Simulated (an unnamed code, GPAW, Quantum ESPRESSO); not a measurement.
# Monolayer MgTi2S4: surface electronic structure, part 5 of 6

Aim: the bands that angle-resolved photoemission would see on monolayer MgTi2S4, and the vacuum level.

unnamed code, Quantum ESPRESSO 7.5 and GPAW 26.7.0; DFT, PBEsol, plane-wave PAW, default files, scalar-relativistic (the session's first sound run).

So far, work function, upper face (eV): 5.78 in steps 3, 4 and 6.

## 8. Quantum ESPRESSO: bands

Level of this step: DFT, PBEsol, plane waves, ultrasoft GBRV pseudopotentials, scalar-relativistic (Quantum ESPRESSO).

The bands are solved at chosen points on the fixed potential, and their plane-wave coefficients give each state's share by layer.

Contents of bands.in:

```
&control
  calculation = 'bands'
  prefix = 'pes'
  outdir = './tmp'
  pseudo_dir = './pp'
  verbosity = 'high'
/
&system
  ibrav = 0
  nat = 7
  ntyp = 3
  ecutwfc = 40.0
  ecutrho = 200.0
  occupations = 'smearing'
  nbnd = 37
  smearing = 'fd'
  degauss = 0.00367
/
&electrons
  conv_thr = 7e-09
  mixing_beta = 0.3
  electron_maxstep = 120
  mixing_mode = 'local-TF'
  diago_full_acc = .true.
/
ATOMIC_SPECIES
S 32.0600 s_pbesol_v1.4.uspp.F.UPF
Ti 47.8670 ti_pbesol_v1.4.uspp.F.UPF
Mg 24.3050 mg_pbesol_v1.4.uspp.F.UPF
CELL_PARAMETERS angstrom
 3.428046753 -0.000000000 0.000000000
 -1.714023376 2.968775573 0.000000000
 0.000000000 0.000000000 24.330888674
ATOMIC_POSITIONS crystal
S 0.666666667 0.333333333 0.686033604
Ti 0.333333333 0.666666667 0.630161378
S 0.666666667 0.333333333 0.564178501
Mg -0.000000000 -0.000000000 0.500000000
S 0.333333333 0.666666667 0.435821499
Ti 0.666666667 0.333333333 0.369838622
S 0.333333333 0.666666667 0.313966396
K_POINTS crystal
48
 0.33333333 0.33333333 0.00000000 1
 0.31666667 0.31666667 0.00000000 1
 0.30000000 0.30000000 0.00000000 1
 0.28333333 0.28333333 0.00000000 1
 0.26666667 0.26666667 0.00000000 1
 0.25000000 0.25000000 0.00000000 1
 ! [... 40 more points ...]
 0.36666667 0.26666667 0.00000000 1
 0.35000000 0.30000000 0.00000000 1
```

On the command line:

```sh
$ OMP_NUM_THREADS=1 mpirun -n 8 pw.x -nk 8 -in bands.in > bands.out
```

What it wrote:

```text
[banner, memory and clock lines left out]
Program PWSCF v.7.5 starts

          URL

     Atomic positions and unit cell read from directory:
     ./tmp/pes.save/

     Message from routine setup:
     using ibrav=0 with symmetry is DISCOURAGED, use correct ibrav instead

     G-vector sticks info

     bravais-lattice index     =            0
     lattice parameter (alat)  =       6.4781  a.u.
     unit-cell volume          =    1671.0086 (a.u.)^3
     number of atoms/cell      =            7
     number of atomic types    =            3
     number of electrons       =        58.00
     number of Kohn-Sham states=           37
     kinetic-energy cutoff     =      40.0000  Ry
     charge density cutoff     =     200.0000  Ry
     Exchange-correlation= SLA  PW   PSX  PSC
                           (   1   4  10   8   0   0   0)

     celldm(1)=   6.478070  celldm(2)=   0.000000  celldm(3)=   0.000000
     celldm(4)=   0.000000  celldm(5)=   0.000000  celldm(6)=   0.000000

     crystal axes: (cart. coord. in units of alat)
               a(1) = (   1.000000  -0.000000   0.000000 )
               a(2) = (  -0.500000   0.866025   0.000000 )
               a(3) = (   0.000000   0.000000   7.097595 )

     reciprocal axes: (cart. coord. in units 2 pi/alat)
               b(1) = (  1.000000  0.577350 -0.000000 )
               b(2) = (  0.000000  1.154701 -0.000000 )
               b(3) = ( -0.000000 -0.000000  0.140893 )

     PseudoPot. # 1 for S  read from file:
     ./pp/s_pbesol_v1.4.uspp.F.UPF
     Pseudo is Ultrasoft + core correction, Zval =  6.0
     Generated by new atomic code, or converted to UPF format
     Using radial grid of  907 points,  6 beta functions with:
                l(1) =   0
                l(2) =   0
                l(3) =   1
                l(4) =   1
                l(5) =   2
                l(6) =   2
     Q(r) pseudized with  8 coefficients,  rinner =    1.300   1.300   1.300
                                                       1.300   1.300

     PseudoPot. # 2 for Ti read from file:
     ./pp/ti_pbesol_v1.4.uspp.F.UPF
     Pseudo is Ultrasoft + core correction, Zval = 12.0
     Generated by new atomic code, or converted to UPF format
     Using radial grid of  851 points,  6 beta functions with:
                l(1) =   0
                l(2) =   0
                l(3) =   1
                l(4) =   1
                l(5) =   2
                l(6) =   2
     Q(r) pseudized with  6 coefficients,  rinner =    1.000   1.000   1.000
                                                       1.000   1.000

     PseudoPot. # 3 for Mg read from file:
     ./pp/mg_pbesol_v1.4.uspp.F.UPF
     Pseudo is Ultrasoft, Zval = 10.0
     Generated by new atomic code, or converted to UPF format
     Using radial grid of  821 points,  7 beta functions with:
                l(1) =   0
                l(2) =   0
                l(3) =   0
                l(4) =   1
                l(5) =   1
                l(6) =   2
                l(7) =   2
     Q(r) pseudized with  8 coefficients,  rinner =    1.200   1.200   1.200
                                                       1.200   1.200

     atomic species   valence    mass     pseudopotential
     S                 6.00    32.06000     S ( 1.00)
     Ti               12.00    47.86700     Ti( 1.00)
     Mg               10.00    24.30500     Mg( 1.00)

     12 Sym. Ops., with inversion, found

                                    s                        frac. trans.

      isym =  1     identity

 cryst.   s( 1) = (     1          0          0      )
                  (     0          1          0      )
                  (     0          0          1      )

 cart.    s( 1) = (  1.0000000 -0.0000000  0.0000000 )
                  (  0.0000000  1.0000000  0.0000000 )
                  (  0.0000000  0.0000000  1.0000000 )

      isym =  2     180 deg rotation - cart. axis [1,0,0]

 cryst.   s( 2) = (     1          0          0      )
                  (    -1         -1          0      )
                  (     0          0         -1      )

 cart.    s( 2) = (  1.0000000 -0.0000000  0.0000000 )
                  (  0.0000000 -1.0000000  0.0000000 )
                  (  0.0000000  0.0000000 -1.0000000 )

      isym =  3     120 deg rotation - cryst. axis [0,0,1]

 cryst.   s( 3) = (     0          1          0      )
                  (    -1         -1          0      )
                  (     0          0          1      )

 cart.    s( 3) = ( -0.5000000 -0.8660254  0.0000000 )
                  (  0.8660254 -0.5000000  0.0000000 )
                  (  0.0000000  0.0000000  1.0000000 )

      isym =  4     120 deg rotation - cryst. axis [0,0,-1]

 cryst.   s( 4) = (    -1         -1          0      )
                  (     1          0          0      )
                  (     0          0          1      )

 cart.    s( 4) = ( -0.5000000  0.8660254  0.0000000 )
                  ( -0.8660254 -0.5000000  0.0000000 )
                  (  0.0000000  0.0000000  1.0000000 )

      isym =  5     180 deg rotation - cryst. axis [0,1,0]

 cryst.   s( 5) = (    -1         -1          0      )
[...]
cart.    s( 5) = ( -0.5000000 -0.8660254  0.0000000 )
[...]
isym =  6     180 deg rotation - cryst. axis [1,1,0]

 cryst.   s( 6) = (     0          1          0      )
[...]
cart.    s( 6) = ( -0.5000000  0.8660254  0.0000000 )
[...]
isym =  7     inversion

 cryst.   s( 7) = (    -1          0          0      )
[...]
cart.    s( 7) = ( -1.0000000  0.0000000  0.0000000 )
[...]
isym =  8     inv. 180 deg rotation - cart. axis [1,0,0]

 cryst.   s( 8) = (    -1          0          0      )
[...]
cart.    s( 8) = ( -1.0000000  0.0000000  0.0000000 )
[...]
isym =  9     inv. 120 deg rotation - cryst. axis [0,0,1]

 cryst.   s( 9) = (     0         -1          0      )
[...]
cart.    s( 9) = (  0.5000000  0.8660254  0.0000000 )
[...]
isym = 10     inv. 120 deg rotation - cryst. axis [0,0,-1]

 cryst.   s(10) = (     1          1          0      )
[...]
cart.    s(10) = (  0.5000000 -0.8660254  0.0000000 )
[...]
isym = 11     inv. 180 deg rotation - cryst. axis [0,1,0]

 cryst.   s(11) = (     1          1          0      )
                  (     0         -1          0      )
                  (     0          0          1      )

 cart.    s(11) = (  0.5000000  0.8660254  0.0000000 )
                  (  0.8660254 -0.5000000  0.0000000 )
[...]
k(    9) = (   0.2000000   0.3464102   0.0000000), wk =   0.0416667
        k(   10) = (   0.1833333   0.3175426   0.0000000), wk =   0.0416667
        k(   11) = (   0.1666667   0.2886751   0.0000000), wk =   0.0416667
        k(   12) = (   0.1500000   0.2598076   0.0000000), wk =   0.0416667
        k(   13) = (   0.1333333   0.2309401   0.0000000), wk =   0.0416667
        k(   14) = (   0.1166667   0.2020726   0.0000000), wk =   0.0416667
        k(   15) = (   0.1000000   0.1732051   0.0000000), wk =   0.0416667
        k(   16) = (   0.0833333   0.1443376   0.0000000), wk =   0.0416667
[...]
cryst. coord.
[...]
k(   41) = (   0.4666667   0.0666667   0.0000000), wk =   0.0416667
        k(   42) = (   0.4500000   0.1000000   0.0000000), wk =   0.0416667
        k(   43) = (   0.4333333   0.1333333   0.0000000), wk =   0.0416667
        k(   44) = (   0.4166667   0.1666667   0.0000000), wk =   0.0416667
        k(   45) = (   0.4000000   0.2000000   0.0000000), wk =   0.0416667
        k(   46) = (   0.3833333   0.2333333   0.0000000), wk =   0.0416667
        k(   47) = (   0.3666667   0.2666667   0.0000000), wk =   0.0416667
        k(   48) = (   0.3500000   0.3000000   0.0000000), wk =   0.0416667

     Dense  grid:    80013 G-vectors     FFT dimensions: (  30,  30, 216)

     Smooth grid:    56999 G-vectors     FFT dimensions: (  27,  27, 192)

     Check: negative core charge=   -0.000002

     The potential is recalculated from file :
     ./tmp/pes.save/charge-density

     negative rho (up, down):  5.318E-03 0.000E+00
     Starting wfcs are   41 randomized atomic wfcs

     Band Structure Calculation
     Davidson diagonalization with overlap

     Computing kpt #:     1  of     6 on this pool

     Computing kpt #:     2  of     6 on this pool

     Computing kpt #:     3  of     6 on this pool

     Computing kpt #:     4  of     6 on this pool

     Computing kpt #:     5  of     6 on this pool

     Computing kpt #:     6  of     6 on this pool

     ethr =  1.21E-11,  avg # of iterations = 86.7

     End of band structure calculation

          k = 0.3333 0.5774 0.0000 (  7134 PWs)   bands (ev):

   -74.6116 -55.4225 -55.4225 -41.5822 -41.5822 -41.5775 -31.8413 -31.8413
   -31.8194 -31.8194 -31.8120 -31.8120 -11.7676 -11.7676 -10.2397 -10.2397
    -4.5814  -4.1792  -4.1792  -3.9016  -2.9266  -2.9266  -2.4704  -2.4665
    -1.5907  -1.5907  -0.1954  -0.1954   1.7452   2.0262   2.8729   2.8729
     3.1621   3.9012   3.9012   4.1026   4.7986

          k = 0.3167 0.5485 0.0000 (  7126 PWs)   bands (ev):

   -74.6116 -55.4225 -55.4225 -41.5828 -41.5816 -41.5775 -31.8426 -31.8426
   -31.8173 -31.8173 -31.8121 -31.8121 -11.7942 -11.7548 -10.2457 -10.2426
    -4.6290  -4.2312  -4.1265  -3.8138  -2.9515  -2.9150  -2.4732  -2.4517
    -1.5734  -1.5701  -0.1971  -0.1930   1.7349   2.0035   2.8847   2.8975
     3.1657   3.8476   3.9293   4.1348   4.7494

          k = 0.3000 0.5196 0.0000 (  7118 PWs)   bands (ev):

   -74.6116 -55.4227 -55.4227 -41.5832 -41.5809 -41.5775 -31.8451 -31.8451
   -31.8126 -31.8126 -31.8125 -31.8125 -11.8383 -11.7551 -10.2620 -10.2551
    -4.7064  -4.3194  -4.0032  -3.6462  -2.9761  -2.9188  -2.4733  -2.4171
    -1.5219  -1.5163  -0.1936  -0.1921   1.7045   1.9419   2.9019   2.9700
     3.1796   3.8272   3.8890   4.2181   4.6685

          k = 0.2833 0.4907 0.0000 (  7124 PWs)   bands (ev):

   -74.6116 -55.4230 -55.4230 -41.5835 -41.5802 -41.5776 -31.8471 -31.8471
   -31.8131 -31.8131 -31.8068 -31.8068 -11.9009 -11.7705 -10.2894 -10.2781
    -4.7609  -4.3804  -3.8708  -3.4592  -2.9913  -2.9221  -2.4595  -2.3760
    -1.4416  -1.4401  -0.1917  -0.1843   1.6601   1.8597   2.8938   3.0725
     3.2165   3.8118   3.8514   4.3027   4.5646

          k = 0.2667 0.4619 0.0000 (  7116 PWs)   bands (ev):

[...]
3.2721   3.7124   3.9194   4.3498   4.4513

          k = 0.2500 0.4330 0.0000 (  7103 PWs)   bands (ev):

[...]
3.3193   3.6006   4.0227   4.3381   4.3433

          k = 0.2333 0.4041 0.0000 (  7107 PWs)   bands (ev):

[...]
3.3820   3.4899   4.1473   4.2534   4.2856

          k = 0.2167 0.3753 0.0000 (  7111 PWs)   bands (ev):

[...]
3.3679   3.4617   4.1830   4.2195   4.2798

          k = 0.2000 0.3464 0.0000 (  7149 PWs)   bands (ev):

[...]
3.2799   3.4897   4.1357   4.1561   4.3962

          k = 0.1833 0.3175 0.0000 (  7181 PWs)   bands (ev):

[...]
3.2203   3.4870   4.1013   4.1042   4.4853

          k = 0.1667 0.2887 0.0000 (  7173 PWs)   bands (ev):

[...]
3.1634   3.4553   4.0673   4.0755   4.5374

          k = 0.1500 0.2598 0.0000 (  7173 PWs)   bands (ev):

[...]
3.1219   3.4032   4.0453   4.0570   4.5513

          k = 0.1333 0.2309 0.0000 (  7185 PWs)   bands (ev):

[...]
3.1011   3.3401   4.0377   4.0475   4.5338

          k = 0.1167 0.2021 0.0000 (  7187 PWs)   bands (ev):

[...]
3.0873   3.2736   4.0449   4.0502   4.4965

          k = 0.1000 0.1732 0.0000 (  7189 PWs)   bands (ev):

[...]
3.0742   3.2093   4.0673   4.0688   4.4399

          k = 0.0833 0.1443 0.0000 (  7181 PWs)   bands (ev):

[...]
3.0558   3.1522   4.1047   4.1063   4.3990

[...]
k = 0.4667 0.3464 0.0000 (  7090 PWs)   bands (ev):

[...]
3.3723   3.6178   3.6375   4.1910   4.4984

          k = 0.4500 0.3753 0.0000 (  7096 PWs)   bands (ev):

[...]
3.3371   3.6003   3.7663   4.1441   4.5484

          k = 0.4333 0.4041 0.0000 (  7104 PWs)   bands (ev):

[...]
3.3146   3.5796   3.9170   4.1214   4.4717

          k = 0.4167 0.4330 0.0000 (  7108 PWs)   bands (ev):

[...]
3.2867   3.5797   4.0619   4.1116   4.4197

          k = 0.4000 0.4619 0.0000 (  7114 PWs)   bands (ev):

[...]
3.2518   3.6080   4.1008   4.1569   4.4308

          k = 0.3833 0.4907 0.0000 (  7114 PWs)   bands (ev):

[...]
3.2152   3.6621   4.0761   4.1688   4.5270

          k = 0.3667 0.5196 0.0000 (  7128 PWs)   bands (ev):

   -74.6116 -55.4226 -55.4226 -41.5834 -41.5808 -41.5775 -31.8467 -31.8467
   -31.8124 -31.8124 -31.8117 -31.8117 -11.8214 -11.7578 -10.2567 -10.2519
    -4.7499  -4.3972  -3.8956  -3.6718  -3.0029  -2.8868  -2.4951  -2.4037
    -1.5168  -1.5045  -0.2141  -0.1838   1.7177   1.9547   2.9101   2.9629
     3.1849   3.7359   4.0311   4.1457   4.6461

          k = 0.3500 0.5485 0.0000 (  7126 PWs)   bands (ev):

   -74.6116 -55.4225 -55.4225 -41.5828 -41.5815 -41.5775 -31.8428 -31.8428
   -31.8172 -31.8172 -31.8121 -31.8121 -11.7908 -11.7564 -10.2450 -10.2423
    -4.6364  -4.2639  -4.0865  -3.8183  -2.9611  -2.9050  -2.4762  -2.4499
    -1.5718  -1.5694  -0.2016  -0.1901   1.7369   2.0055   2.8816   2.8998
     3.1671   3.8214   3.9687   4.1184   4.7429

     XML data file, pseudopotentials, collected wavefunctions

```

A(k,E), total over k along the path and E. Zero: Fermi level.

Values in eV⁻¹, 12 rows by 16 columns, each cell a mean:
```
3.4 3.7 3.4 2.5 2.5 2.9 2.9 3.0 2.6 2.3 2.4 2.4 2.8 3.3 3.3 3.4
3.4 3.5 3.5 3.4 4.0 4.5 5.2 4.7 4.4 4.1 4.2 3.9 4.0 3.5 3.5 3.4
1.5 0.7 0.7 1.9 2.6 2.1 1.4 1.8 2.3 2.0 0.4 0.2 0.2 0.3 0.9 1.5
1.1 1.6 2.1 1.2 0.1 0.1 0.1 0.1 0.1 0.5 2.0 2.2 2.2 2.1 1.4 1.1
0.2 0.2 0.2 0.3 0.4 0.5 0.5 0.5 0.4 0.2 0.2 0.2 0.2 0.2 0.2 0.2
2.0 2.1 2.2 3.5 4.2 4.9 5.4 5.2 4.6 4.1 4.1 4.1 4.1 3.3 2.2 2.0
2.1 2.1 2.1 2.2 4.3 4.8 5.6 5.4 4.3 3.5 1.7 1.2 0.8 1.3 2.3 2.1
2.3 2.3 3.4 3.3 1.4 1.1 0.2 0.4 1.8 1.3 2.9 2.5 2.1 2.3 2.1 2.2
2.4 3.2 2.3 2.5 1.7 0.2 0.1 0.1 0.7 2.7 1.5 2.1 2.8 3.3 3.3 2.5
3.0 1.6 2.0 1.0 0.4 1.0 1.0 1.0 0.7 0.5 1.7 1.2 1.3 1.1 1.5 2.8
1.5 1.9 1.3 1.1 1.0 0.8 0.3 0.5 1.0 1.1 1.5 1.8 1.2 1.4 2.2 1.6
0.1 0.1 0.0 0.0 0.1 0.4 0.8 0.6 0.2 0.1 0.1 0.4 1.0 0.9 0.2 0.1
```
Columns: k along the path (Å⁻¹) from 0 to 2.89; rows upwards: E (eV) from -7.7 to 2.65.

Peaks of A(k,E) at the labelled points: for each region the eleven nearest the zero at most, each over 6 % of that point's highest, and the highest may be left out; weight and spread sum the levels within three half widths or 0.3 eV, so near peaks share levels. Peaks of the spectral function, the first 40 of 92 rows:

```csv
point,weight on,E (eV),A (1/eV),weight near the peak,rms spread of levels (eV)
K,total,-4.62,12.91,2,0
K,total,-4.16,12.94,2,0.002
K,total,-3.28,12.81,2,0
K,total,-1.88,12.59,2,0
K,total,0.06,6.553,2,0.141
K,total,0.34,6.591,2,0.141
K,total,1.18,12.98,3,0.136
K,total,1.48,6.641,3,0.136
K,total,2.22,12.78,3,0.095
K,total,2.42,6.971,3,0.095
K,top,-4.62,2.531,0.385,0
K,top,-4.16,6.36,0.992,0.002
K,top,-3.28,5.843,0.913,0
K,top,-1.88,5.157,0.819,0
K,top,0.06,2.516,0.82,0.14
K,top,0.34,2.869,0.82,0.14
K,top,1.18,5.498,1.144,0.126
K,top,1.48,1.993,1.144,0.126
K,top,2.22,4.704,1.091,0.094
K,top,2.42,2.468,1.091,0.094
K,middle,-5.6,5.505,2.466,0.131
K,middle,-4.62,7.08,1.109,0
K,middle,-3.28,1.105,0.17,0
K,middle,-1.88,2.043,0.324,0
K,middle,0.06,1.308,0.307,0.133
K,middle,0.34,0.712,0.307,0.133
K,middle,1.18,1.327,0.561,0.138
K,middle,1.48,2.318,0.561,0.138
K,middle,2.22,3.083,0.732,0.095
K,middle,2.42,1.73,0.732,0.095
Γ,total,-6.94,6.266,1,0
Γ,total,-5.38,6.344,1,0
Γ,total,-3,9.04,5,0.089
Γ,total,-2.88,15.56,5,0.089
Γ,total,-2.76,14.71,5,0.089
Γ,total,-1.9,17.02,5,0.059
Γ,total,-1.82,18.21,5,0.059
Γ,total,0.96,13.13,4,0.132
Γ,total,1.24,16.48,6,0.148
Γ,total,1.3,16.63,4,0.042
```

Levels are drawn here with a half width of 0.05 eV, so heights of A(k,E) don't compare between steps with other widths.

(Continued in part 6 of 6.)

[Logs are printed without paths, hosts, clocks, repeated set-up lines and the standing remarks that a program may print on its own settings, such as how far it seeks lower states.]

[Hosts, paths, dates, database ids (printed as entryN), source tags and the programs' standing remarks are cut or masked in the printed files.]

[Maps of the electrostatic potential energy from the unnamed code leave out the sawtooth potential of an applied field or a dipole correction, so their vacuum need not be flat; work functions include it.]
